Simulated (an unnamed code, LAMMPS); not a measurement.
## Na+ FSI- in dimethoxyethane and ethylene carbonate and a fluorinated ether (TTE) at 350 K (144 atoms): a single point

Aim: energy, forces, charges and density of states of Na+ FSI- in dimethoxyethane and ethylene carbonate and a fluorinated ether (TTE) at 350 K (144 atoms) at a fixed geometry.

Main program and level: unnamed code; Kohn-Sham DFT, LDA, PAW (set soft_2), plane waves.

## (1) The starting structure

The cell holds 144 atoms: 36 F, 34 C, 22 O, 44 H, 2 N, 4 S and 2 Na. Cell: a = 12.405 Å, b = 12.405 Å, c = 12.405 Å, α = 90.0°, β = 90.0°, γ = 90.0°. 2 dimethoxyethane, 2 ethylene carbonate, 4 a fluorinated ether (TTE), 2 Na+, 2 FSI- placed at random, at 1.47 g/cm³; overlaps pushed apart, then 10 ps at 550 K with Joung-Cheatham ions (J. Phys. Chem. B 112, 9020 (2008)); MMFF94 bonds, angles, torsions, charges and radii (Halgren, J. Comput. Chem. 17, 490 (1996)) in harmonic and 12-6 forms; charges of ions scaled by 0.8. Snapshot after 30 ps at 350 K and fixed volume.

Limits known from the start: The network of contacts between molecules at the start is that of the classical potential that made the cell, and needn't be the one that DFT or experiment would give. The functional has no dispersion term, which matters for the binding between molecules or layers, where LDA binds through overlap of densities alone. The density was typed from a rule of thumb and may lie off the real one at this temperature. Only the Γ point is sampled, in a cell whose shortest periodic width is 12 Å.

## (2) How the cell was made

A classical potential supplies the starting structure, since it reaches far longer times than DFT.

This step: classical MD, Joung-Cheatham ions (J. Phys. Chem. B 112, 9020 (2008)); MMFF94 bonds, angles, torsions, charges and radii (Halgren, J. Comput. Chem. 17, 490 (1996)) in harmonic and 12-6 forms; charges of ions scaled by 0.8 (LAMMPS 22 Jul 2025 - Update 4).

Contents of in.lmp:

```
# Na+ FSI- in dimethoxyethane and ethylene carbonate and a fluorinated ether (TTE)
units real
atom_style full
boundary p p p
bond_style harmonic
angle_style harmonic
dihedral_style opls
improper_style harmonic
special_bonds lj 0 0 0.5 coul 0 0 0.75
read_data data.lmp
neigh_modify delay 0 every 1 check yes one 4000
comm_modify cutoff 12.0
timestep 0.5
thermo_style custom step time temp pe press density
thermo_modify norm yes
# push overlapping molecules apart
pair_style soft 2.6
pair_coeff * * 0.0
variable a equal ramp(1,60)
fix ad all adapt 1 pair soft a * * v_a
velocity all create 550 650780 mom yes dist gaussian
fix lim all nve/limit 0.03
fix lan all langevin 550 550 50 650781 zero yes
thermo 1000
run 3000 post no
unfix ad
pair_style lj/cut/coul/long 9.0
pair_modify mix arithmetic tail yes
pair_coeff 1 1 0.0801 2.5590   # F
pair_coeff 2 2 0.0678 3.3680   # C
pair_coeff 3 3 0.0763 3.0430   # O
pair_coeff 4 4 0.0216 2.5400   # H
pair_coeff 5 5 0.0763 2.9870   # O
pair_coeff 6 6 0.0678 3.4070   # C
# [... 22 lines left out ...]
compute msd all msd com yes
thermo 7500
fix md all nvt temp 350 350 100
run 30000 post no
print "== T350: mean square displacement over the hold $(c_msd[4]:%.2f) A^2"
unfix md
uncompute msd
write_dump all custom T350.dump id type xs ys zs modify sort id
```

Run with:

```
$ lmp -in in.lmp -log none -nocite
```

Output:

```text
LAMMPS (22 Jul 2025 - Update 4)
Reading data file ...
  orthogonal box = (0 0 0) to (12.40461 12.40461 12.40461)
  144 atoms
  orthogonal box = (0 0 0) to (12.40461 12.40461 12.40461)
  134 bonds
  236 angles
  224 dihedrals
  2 impropers
   Step          Time           Temp          PotEng         Press         Density
         0   0              550            0.6656146     -1488.4557      1.4709994
      1000   500            586.90907      1.9074785      13831.543      1.4709994
      2000   1000           524.44848      1.9157911      11110.564      1.4709994
      3000   1500           536.85498      1.8562994      594.84478      1.4709994
PPPM initialization ...
  G vector (1/distance) = 0.30388887
  grid = 8 8 8
  estimated relative force accuracy = 2.6293033e-05
   Step          Time           Temp          PotEng         Press         Density
[... 14 lines left out ...]
      2000   1000           495.29591      2.1788342      3127.3644      1.4709994
   Step          Time           Temp          PotEng         Press         Density
      2000   1000           495.29591      2.1788342      3127.3644      1.4709994
[... 5 lines left out ...]
   Step          Time           Temp          PotEng         Press         Density
[... 4 lines left out ...]
   Step          Time           Temp          PotEng         Press         Density
[... 2 lines left out ...]
     30000   29000          335.3695       1.4318889      394.141        1.4709994
     37500   36500          349.76052      1.3418674     -5670.5052      1.4709994
     45000   44000          367.82547      1.3538614     -2055.2496      1.4709994
     47000   46000          374.22719      1.5341099     -3251.7261      1.4709994
== T350: mean square displacement over the hold 19.91 A^2
```

The input also reads data.lmp (atoms, bonds and types; not printed here).

## (3) Plane-wave single point

The electrons are solved once, with the atoms held.

Contents of input.yaml:

```yaml
crystal:
  lattice:
    - [12.40461, 0.0, 0.0]
    - [0.0, 12.40461, 0.0]
    - [0.0, 0.0, 12.40461]
  atoms:
    - { symbol: F, position: [0.50128, 0.93816, 0.42627] }
    - { symbol: C, position: [0.51734, 0.98991, 0.33093] }
    - { symbol: F, position: [0.42988, 0.05669, 0.31566] }
    - { symbol: C, position: [0.51713, 0.90594, 0.24055] }
    - { symbol: F, position: [0.43176, 0.82911, 0.25445] }
    - { symbol: F, position: [0.6152, 0.85234, 0.24479] }
    - { symbol: O, position: [0.51253, 0.95422, 0.13084] }
    - { symbol: C, position: [0.48708, 0.86774, 0.05605] }
    - { symbol: C, position: [0.50505, 0.89173, 0.93932] }
    - { symbol: F, position: [0.47934, 0.80491, 0.88126] }
    - { symbol: F, position: [0.61184, 0.91134, 0.92287] }
    - { symbol: C, position: [0.44429, 0.99026, 0.90162] }
    - { symbol: F, position: [0.4685, 0.99899, 0.79262] }
    - { symbol: F, position: [0.33567, 0.97012, 0.91279] }
    - { symbol: H, position: [0.58825, 0.04042, 0.33396] }
    - { symbol: H, position: [0.55114, 0.80615, 0.07023] }
    - { symbol: H, position: [0.40517, 0.83488, 0.07157] }
    - { symbol: H, position: [0.46367, 0.06302, 0.94283] }
    - { symbol: F, position: [0.02355, 0.16325, 0.79837] }
    - { symbol: C, position: [0.96484, 0.11177, 0.72566] }
    - { symbol: F, position: [0.02027, 0.02051, 0.69824] }
    - { symbol: C, position: [0.95183, 0.18188, 0.63236] }
    - { symbol: F, position: [0.90028, 0.2743, 0.66303] }
    - { symbol: F, position: [0.89604, 0.12786, 0.55039] }
    - { symbol: O, position: [0.0493, 0.21434, 0.57745] }
    - { symbol: C, position: [0.1066, 0.28958, 0.64823] }
    - { symbol: C, position: [0.14763, 0.38095, 0.58147] }
    - { symbol: F, position: [0.06741, 0.41753, 0.51447] }
    - { symbol: F, position: [0.2385, 0.3509, 0.52532] }
    - { symbol: C, position: [0.19131, 0.46515, 0.66802] }
    - { symbol: F, position: [0.24191, 0.55297, 0.62355] }
    - { symbol: F, position: [0.10922, 0.49873, 0.72794] }
    [... 106 atom lines left out ...]
    - { symbol: S, position: [0.48392, 0.52107, 0.09936] }
    - { symbol: O, position: [0.5498, 0.60675, 0.05749] }
    - { symbol: O, position: [0.40475, 0.54265, 0.1827] }
    - { symbol: F, position: [0.57472, 0.46264, 0.16344] }
    - { symbol: Na, position: [0.53788, 0.91979, 0.59989] }
    - { symbol: Na, position: [0.33532, 0.24067, 0.35227] }
kpoints:
  mp_grid: { grid: [1, 1, 1] }
hamiltonian:
  xc: lda
scf:
  occupations: { method: gaussian, width: 0.025 }
output:
  forces: true
  stress: true
  populations: true
  dos:
    method: { smearing: { sigma: 0.15 } }
    de: 0.1
    projected: { site_lists: { C: [C], F: [F], H: [H], "N": ["N"], Na: [Na] } }
  eigenvalues: true
  write_density: true
  write_potential: true
  volumetric_format: npy
```

Run with:

```
$ dft run input.yaml --threads 8 --pin off --max-ram 15872MiB --backend cpu --events-out ev --progress --plain --runs-dir out
```

Output:

```text
Engine: dft, x86_64-unknown-linux-gnu
Pseudopotentials: kind: paw
Pseudopotential: F, paw, valence charge 7, recommended cutoff 420 eV (normal), F.paw
Pseudopotential: C, paw, valence charge 4, recommended cutoff 420 eV (normal), C.paw
Pseudopotential: O, paw, valence charge 6, recommended cutoff 420 eV (normal), O.paw
Pseudopotential: H, paw, valence charge 1, recommended cutoff 420 eV (normal), H.paw
Pseudopotential: N, paw, valence charge 5, recommended cutoff 420 eV (normal), N.paw
Pseudopotential: S, paw, valence charge 6, recommended cutoff 420 eV (normal), S.paw
Pseudopotential: Na, paw, valence charge 9, recommended cutoff 420 eV (normal), Na.paw
[... 3 lines on functional and potentials left out ...]
Crystal: 144 atoms, lattice volume = 1908.751 Å³
Basis set: ecut = 420 eV, 37385 PW (Γ)
Bands: 452, of which v1, the nominal top of the filled ones, is band 308 counted from 1 (307 counted from 0)
Symmetry: 1 space group operations
Space group: P1 (ITA 1), of the structure as read, at distance tolerance 1.2e-4 Å
k-points: 1
[... 21 lines on functional and potentials left out ...]
Initial density: superposition of atomic densities (neutral atoms: chi_scale 0, normalization atom), corrected by the library's trained network
Initial wavefunctions: pseudopotential atomic-orbital guess
Functional: x = slater, c = lda
SCF iter   1: F=—  HF=-56857.820609 eV  |F-HF|=—  |Δ(HF+E_count)|=         —  Δρ=1.09e-2  dr2=1.76e0  ethr=1.77e-3  ⟨swp⟩=6.0  Hψ=2092  notcnv=0  defer=37
preconditioner: auto → Resta (q_TF=auto, 2.260 Å⁻¹)  ε∞=2.4  [insulator: Δε(μ)=4.585 eV  Ē_g=17.451 eV  σ=0.025 eV  W_gap=1.00  n_scr=364 (ndim 8)  ℏωp=20.9 eV  f_vac=0.355  D(μ)=0.00/eV (n_scr^D=0)  ε∞_Penn≈2.4]
SCF iter   2: F=—  HF=-56857.283452 eV  |F-HF|=—  |Δ(HF+E_count)|=   5.37e-1  Δρ=4.10e-3  dr2=2.77e-1  ethr=2.86e-4  ⟨swp⟩=2.0  Hψ=745  notcnv=0  defer=137
SCF iter   3: F=—  HF=-56857.208908 eV  |F-HF|=—  |Δ(HF+E_count)|=   7.45e-2  Δρ=1.84e-3  dr2=7.76e-2  ethr=4.50e-5  ⟨swp⟩=2.0  Hψ=564  notcnv=0  defer=137
SCF iter   4: F=—  HF=-56857.187599 eV  |F-HF|=—  |Δ(HF+E_count)|=   2.13e-2  Δρ=7.39e-4  dr2=1.27e-2  ethr=1.26e-5  ⟨swp⟩=2.0  Hψ=568  notcnv=0  defer=137
SCF iter   5: F=—  HF=-56857.185868 eV  |F-HF|=—  |Δ(HF+E_count)|=   1.73e-3  Δρ=4.01e-4  dr2=3.25e-3  ethr=2.07e-6  ⟨swp⟩=2.0  Hψ=783  notcnv=0  defer=137
SCF iter   6: F=—  HF=-56857.185557 eV  |F-HF|=—  |Δ(HF+E_count)|=   3.11e-4  Δρ=1.31e-4  dr2=4.26e-4  ethr=5.28e-7  ⟨swp⟩=2.0  Hψ=575  notcnv=0  defer=137
SCF iter   7: F=—  HF=-56857.185634 eV  |F-HF|=—  |Δ(HF+E_count)|=   7.61e-5  Δρ=6.27e-5  dr2=7.41e-5  ethr=6.91e-8  ⟨swp⟩=2.0  Hψ=560  notcnv=0  defer=137
SCF iter   8: F=—  HF=-56857.189875 eV  |F-HF|=—  |Δ(HF+E_count)|=   4.24e-3  Δρ=2.30e-5  dr2=9.98e-6  ethr=1.20e-8  ⟨swp⟩=2.0  Hψ=568  notcnv=0  defer=137
SCF iter   9: F=—  HF=-56857.189883 eV  |F-HF|=—  |Δ(HF+E_count)|=   7.31e-6  Δρ=1.12e-5  dr2=2.42e-6  ethr=1.62e-9  ⟨swp⟩=2.0  Hψ=584  notcnv=0  defer=137
SCF iter  10: F=—  HF=-56857.189884 eV  |F-HF|=—  |Δ(HF+E_count)|=   1.39e-6  Δρ=3.78e-6  dr2=3.32e-7  ethr=3.93e-10  ⟨swp⟩=2.0  Hψ=581  notcnv=0  defer=137
SCF iter  11: F=-56857.189885 eV  HF=-56857.189884 eV  |F-HF|=1.07e-7  |Δ(HF+E_count)|=   4.37e-7  Δρ=1.56e-6  dr2=5.84e-8  ethr=1.62e-11  ⟨swp⟩=23.0  Hψ=3900  notcnv=0
SCF 1 converged in 11 iterations: F = -56857.189885 eV  dr2 = 5.84e-8
  greatest PAW one-centre occupation: 0.999 electrons in one spin orbital (limit 2), on the Na atom at site 142 (counted from 0), in its partial waves of l = 0
SCF converged after 11 iterations
Free energy (F): -56857.189885 eV
Harris-Foulkes:  -56857.189884 eV  (|F-HF|=1.07e-7)
Internal energy: -56857.189885 eV  (E = F + TS)
E sigma→0 (E₀):  -56857.189885 eV
Fermi energy:    1.712568 eV
--- Per-component energies (eV) ---
  E_band       = -6500.168286
  E_kinetic    = 15830.176378
  E_local      = -71552.491532  (includes V_loc(G=0)·N_el)
  E_nonlocal   = 5281.572521
  E_hartree    = 28158.233726
  E_xc         = -6924.805593
  E_vxc        = -8724.607218  (∫ρ·V_xc dr)
  E_paw        = -16130.682053  (= ΣΔE_a)
  E_vpaw       = -3651.353956  (= ΣTr[D̂ρ^β])
  E_aug_tail   = 0.069608  (compensation charges beyond the density's cutoff)
  E_ewald      = -11528.663237
  E_core_change = 9.400298  (= ΣΔE_core)
  E_smearing   = -0.000000  (= −TS)
  E_closure    = 0.000000  (closes the sum)
  Σ components = -56857.189885   (vs F -56857.189885, Δ=0.00e0)
--- Forces (eV/Å), atoms counted from 1 ---
  atom   1  F      0.51246777     0.12065617    -1.09921658
  atom   2  C     -2.20066096     0.27495771    -0.14417834
  atom   3  F      0.80408940    -0.66135086     0.04953734
  atom   4  C     -0.17898873    -1.16754761    -2.92491412
  atom   5  F      2.64494757     2.20865023    -0.26422576
  atom   6  F     -1.70858514     0.33999219     0.33788057
  atom   7  O     -0.80917485    -1.46996215     2.31953595
  atom   8  C      0.92147359    -0.76111063     1.17738179
  atom   9  C      0.01750647     1.10557660     0.82518147
  atom  10  F     -0.18576751     0.00446688     0.04055195
  atom  11  F     -0.04750669    -0.03729706    -0.13985163
  atom  12  C     -1.15996751    -1.65760518    -2.19290301
  atom  13  F     -0.66707525     0.02003013     1.10090228
  atom  14  F      1.20539828     0.25355765    -0.22100378
[...]
atom 143  Na    -0.00509663    -0.04364078     0.24806348
  atom 144  Na    -0.17845369     0.17487083    -0.21084395
  max |Σ_I F_I| component: 3.52e-4 eV/Å
--- Stress (GPa, compression-positive) ---
       -2.134046      -0.580868       0.804698
       -0.580868      -0.957777      -0.314970
        0.804698      -0.314970      -2.387109
  P = ⅓ Tr σ = -1.8263 GPa (-18.263 kbar)
--- Band table (eV) ---
  k-point 0: bands = ["-50.0719", "-49.7559", "-27.3768", "-27.3072", [... 436 levels ...], "9.8053", "9.8155", "9.8812", "9.9031", "9.9338", "9.9695", "9.9983", "10.0527", "10.1173", "10.1449", "10.2051", "10.2370"]
--- Löwdin populations: 144 sites ---
  site symbol       q [e]
     0      F      7.2200
     1      C      3.5521
     2      F      7.2324
[...]
143     Na      8.2175
  spilling = 0.012147 (of n_electrons = 616.000000)
```

Wall time 36 s (8 threads of AMD EPYC 7R43, shared host); peak memory 2.6 GiB.

Numbers from this run:

| Quantity | Value |
| --- | --- |
| free energy | -56857.1899 eV |
| free energy per atom | -394.8416 eV/atom |
| SCF cycles | 11 |
| pressure | -1.826 GPa |
| r.m.s. force component | 1.241 eV/Å |
| longest force | 7.65 eV/Å |
| Fermi energy | 1.713 eV |
| gap (highest filled to lowest empty level) | 4.237 eV |
| spilling of the projection | 0.01215 |

Neighbours are counted within 1.34 Å (H-C), 1.62 Å (F-C), 1.98 Å (F-S), 2.61 Å (F-Na), 1.85 Å (C-C), 1.73 Å (C-O), 1.88 Å (O-S), 3.02 Å (O-Na), 2.02 Å (S-N).

Length of the force by element and coordination:

| element | coordination | atoms | mean length of the force (eV/Å) | spread | least | most |
| --- | --- | --- | --- | --- | --- | --- |
| C | all | 34 | 2.41 | 1.15 | 0.756 | 5.05 |
| C | 3 | 2 | 3.21 | 0.814 | 2.39 | 4.02 |
| C | 4 | 32 | 2.36 | 1.15 | 0.756 | 5.05 |
| F | all | 36 | 1.47 | 0.77 | 0.152 | 3.57 |
| F | 1 | 32 | 1.51 | 0.809 | 0.152 | 3.57 |
| F | 2 | 4 | 1.18 | 0.0819 | 1.04 | 1.24 |
| H | all | 44 | 1.13 | 0.727 | 0.120 | 4.11 |
| N | all | 2 | 2.01 | 0.813 | 1.19 | 2.82 |
| Na | all | 2 | 0.289 | 0.0375 | 0.252 | 0.327 |
| Na | 5 | 1 | 0.327 | 0 | 0.327 | 0.327 |
| Na | 6 | 1 | 0.252 | 0 | 0.252 | 0.252 |
| O | all | 22 | 2.10 | 1.17 | 0.562 | 4.73 |
| O | 1 | 5 | 1.95 | 0.873 | 1.08 | 3.27 |
| O | 2 | 15 | 2.23 | 1.29 | 0.562 | 4.73 |
| O | 3 | 2 | 1.55 | 0.412 | 1.13 | 1.96 |
| S | all | 4 | 4.34 | 2.80 | 1.49 | 7.65 |

Löwdin charges by element and coordination (they lack the spilled electrons, 0.052 e an atom on average):

| element | coordination | atoms | mean charge (e) | spread | least | most |
| --- | --- | --- | --- | --- | --- | --- |
| C | all | 34 | 0.233 | 0.371 | -0.278 | 0.745 |
| C | 3 | 2 | 0.696 | 0.0095 | 0.687 | 0.706 |
| C | 4 | 32 | 0.204 | 0.363 | -0.278 | 0.745 |
| F | all | 36 | -0.251 | 0.0569 | -0.422 | -0.201 |
| F | 1 | 32 | -0.253 | 0.0599 | -0.422 | -0.201 |
| F | 2 | 4 | -0.232 | 0.0074 | -0.239 | -0.22 |
| H | all | 44 | 0.215 | 0.0232 | 0.164 | 0.257 |
| N | all | 2 | -0.806 | 0.0135 | -0.819 | -0.792 |
| Na | all | 2 | 0.775 | 0.0071 | 0.768 | 0.782 |
| Na | 5 | 1 | 0.782 | 0 | 0.782 | 0.782 |
| Na | 6 | 1 | 0.768 | 0 | 0.768 | 0.768 |
| O | all | 22 | -0.474 | 0.199 | -0.741 | -0.246 |
| O | 1 | 5 | -0.726 | 0.0101 | -0.734 | -0.706 |
| O | 2 | 15 | -0.404 | 0.175 | -0.741 | -0.246 |
| O | 3 | 2 | -0.371 | 0.0045 | -0.375 | -0.366 |
| S | all | 4 | 2.40 | 0.0191 | 2.37 | 2.42 |

Density of states as counts of states in windows of 1 eV (from the Fermi level), total and the larger projections:

| from (eV) | to (eV) | total | F p | C p | H s |
| --- | --- | --- | --- | --- | --- |
| -14 | -13 | 14.6 | 2.5 | 1.7 | 1.8 |
| -13 | -12 | 16.2 | 5.7 | 2.4 | 1.8 |
| -12 | -11 | 41.5 | 17.7 | 11.4 | 1.9 |
| -11 | -10 | 40.1 | 21.0 | 10.7 | 1.8 |
| -10 | -9 | 30.5 | 9.5 | 8.3 | 2.4 |
| -9 | -8 | 38.3 | 12.7 | 8.7 | 3.3 |
| -8 | -7 | 66.0 | 38.9 | 9.9 | 4.0 |
| -7 | -6 | 80.1 | 58.2 | 6.3 | 3.0 |
| -6 | -5 | 44.1 | 12.8 | 9.2 | 4.4 |
| -5 | -4 | 36.6 | 6.9 | 6.0 | 3.3 |
| -4 | -3 | 26.6 | 1.9 | 2.3 | 1.6 |
| -3 | -2 | 10.9 | 0.1 | 0.7 | 1.3 |
| -2 | -1 | 0.2 | 0.0 | 0.0 | 0.0 |
| -1 | 1 | 0.0 | 0.0 | 0.0 | 0.0 |
| 1 | 2 | 0.4 | 0.0 | 0.1 | 0.0 |
| 2 | 3 | 25.4 | 2.4 | 8.9 | 2.3 |
| 3 | 4 | 36.5 | 3.4 | 11.0 | 4.6 |
| 4 | 5 | 37.8 | 2.2 | 8.0 | 5.7 |

Between -26 and -14 eV lie 93 more states.

The stored curve holds about 539 of the 616 electrons; the rest, give or take the few that broadening carries across the Fermi level, lie in deeper levels below its range.

Not all projections were asked for or kept, so they needn't add up to the total.

The levels nearest the highest filled one (over half full), pooled over k-points and spins:

| level less the highest filled one (eV) | occupation |
| --- | --- |
| -0.821 | 2 |
| -0.733 | 2 |
| -0.632 | 2 |
| -0.445 | 2 |
| -0.287 | 2 |
| 0 | 2 |
| 4.24 | 0 |
| 4.36 | 0 |
| 4.40 | 0 |
| 4.44 | 0 |
| 4.47 | 0 |
| 4.55 | 0 |

Valence density in the ac plane at fractional y = 0.275, with atoms of F and C and O and H and N and S within 0.2 Å of it. It is the smooth field of the valence electrons, not physical close to the nuclei.

Ten steps, logarithmic in the rise over the least value, from '0' (0 e/Å³) to '9' (10 e/Å³), each cell a mean:
```
10000000015899520000000235554210011
00000000013576310000001356654310000
00000000000111000000001455543200000
00000000000000001221101233211000000
00000000000011223343100000000000000
01111100000246554454210000000001100
12343332001478865445431000000145531
23456653101368765556664200001379962
23556542100123322357775210001379853
34554321100000001135664200000134422
34432112221000000012321000000000011
12210012221000000000000000000000000
00000001110000000100000000000000000
00001110000110013332110000000000000
00124542113663135764332210000000000
00257874215885235765455542222210000
01357874212442112333467875455431000
23456642100111111111257875555531001
45665421000134431000124433443210012
67654210001368863100000111221100124
66532100001357753100000000000001235
55321000011244431000000000000001245
54211100112344210000000011110001246
42100000013687410000000123332100135
```
Columns run along a (12.4 Å), rows up along c (12.4 Å). Atoms in or near the plane, at fractional coordinates: F at (0.90, 0.66), C at (0.11, 0.65), C at (0.76, 0.94), O at (0.15, 0.33), H at (0.98, 0.02), O at (0.66, 0.28), N at (0.58, 0.64), S at (0.50, 0.73), O at (0.38, 0.71), F at (0.35, 0.98).

Electrostatic potential energy in the ac plane at fractional y = 0.275, with atoms of F and C and O and H and N and S within 0.2 Å of it. With pseudopotentials it is smooth inside the atoms' cores, unlike the true potential.

Ten even steps from '0' (-44 eV) to '9' (7 eV), each cell a mean:
```
99999999997101699999999984237999999
99999999999646999999999872005899999
99999999999999999999999635458999999
99999999999999999999999889999999999
99999999999999987778999999999999999
99999999999986662014899999999999999
98888888999830010102789999999987799
98522447999941253122248999999930159
88300479999999998761005999999941158
87655789999999999985247999999998889
98888999999999999999999999999999999
99999999999999999999999999999999999
99999999999999999999999999999999999
99999999998888999899999999999999999
99998789987447896347778999999999999
99972028985115896346546688888999999
99861038998668999998740026446589999
98410489999999999999962025114589999
75200589999997799999998788778899999
41356899999951159999999999999999998
34688999999962269999999999999999875
03799999999877899999999999999999861
47899999998777899999999999999999973
68999999998423899999999998889999973
```
Columns run along a (12.4 Å; values clipped at the 3rd and 97th percentile), rows up along c (12.4 Å). Atoms in or near the plane, at fractional coordinates: F at (0.90, 0.66), C at (0.11, 0.65), C at (0.76, 0.94), O at (0.15, 0.33), H at (0.98, 0.02), O at (0.66, 0.28), N at (0.58, 0.64), S at (0.50, 0.73), O at (0.38, 0.71), F at (0.35, 0.98).

Mean Löwdin charges: C +0.23, F -0.25, H +0.22, N -0.81, Na +0.78, O -0.47 e (they miss 1.2 % of the electrons, so they add up to more than the cell's charge).

(Part 1 of 2 ends here.)

[Logs are printed without paths, hosts, clocks, repeated set-up lines and the standing remarks that a program may print on its own settings, such as how far it seeks lower states.]

[Hosts, paths, dates, database ids (printed as entryN), source tags and the programs' standing remarks are cut or masked in the printed files.]

[The MMFF94 radii named for the starting cell were scaled by 0.96; in molecules described by MMFF94, hydrogen bound to N, O or S took a small fixed 12-6 site in their place.]
